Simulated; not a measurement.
# Calculated records

## CrO2 (P4_2/mnm): relaxation for a chemical potential

The structure is tetragonal, space group P4_2/mnm (No. 136). Conventional cell: a = 4.405 Å, b = 4.405 Å, c = 2.913 Å, α = 90.00°, β = 90.00°, γ = 90.00°. Cr has 6 O at 1.89 to 1.91 Å nearest. Nearest to O lie 3 Cr at 1.89 to 1.91 Å. Farther neighbours and most contacts between anions are not listed.

```
method                                                                : plane-wave PAW DFT, r2SCAN; relaxation of a reference phase for chemical potentials; PAW set soft_1
program                                                               : unnamed code
settings                                                              : cutoff 500 eV, 9×9×13 k-mesh, smearing width 0.05 eV, PAW set soft 1, starting moments 3 3 0 0 0 0 μB
cost                                                                  : 1 run, 2.1 min in all on 4 threads of Arm Neoverse N1, shared host (the runs of this entry)
notes                                                                 : The run is spin-polarised, with a total moment of 4.00 μB a cell (absolute 5.05).
formation energy from Cr (bcc, antiferromagnetic) and O (O2 molecule) : -2.181 eV/atom
volume per atom, start and end                                        : 9.44 and 9.42 Å³
cell vectors at the end, lengths                                      : 4.405, 4.405, 2.913 Å
total moment per atom                                                 : 0.67 μB
```

The energy per atom is on the program's own zero and has a meaning only in differences between runs alike. One magnetic start was tried, so a lower magnetic order may exist.

[Logs are printed without paths, hosts, clocks, repeated set-up lines and the standing remarks that a program may print on its own settings, such as how far it seeks lower states.]

[Hosts, paths, dates, database ids (printed as entryN), source tags and the programs' standing remarks are cut or masked in the printed files.]
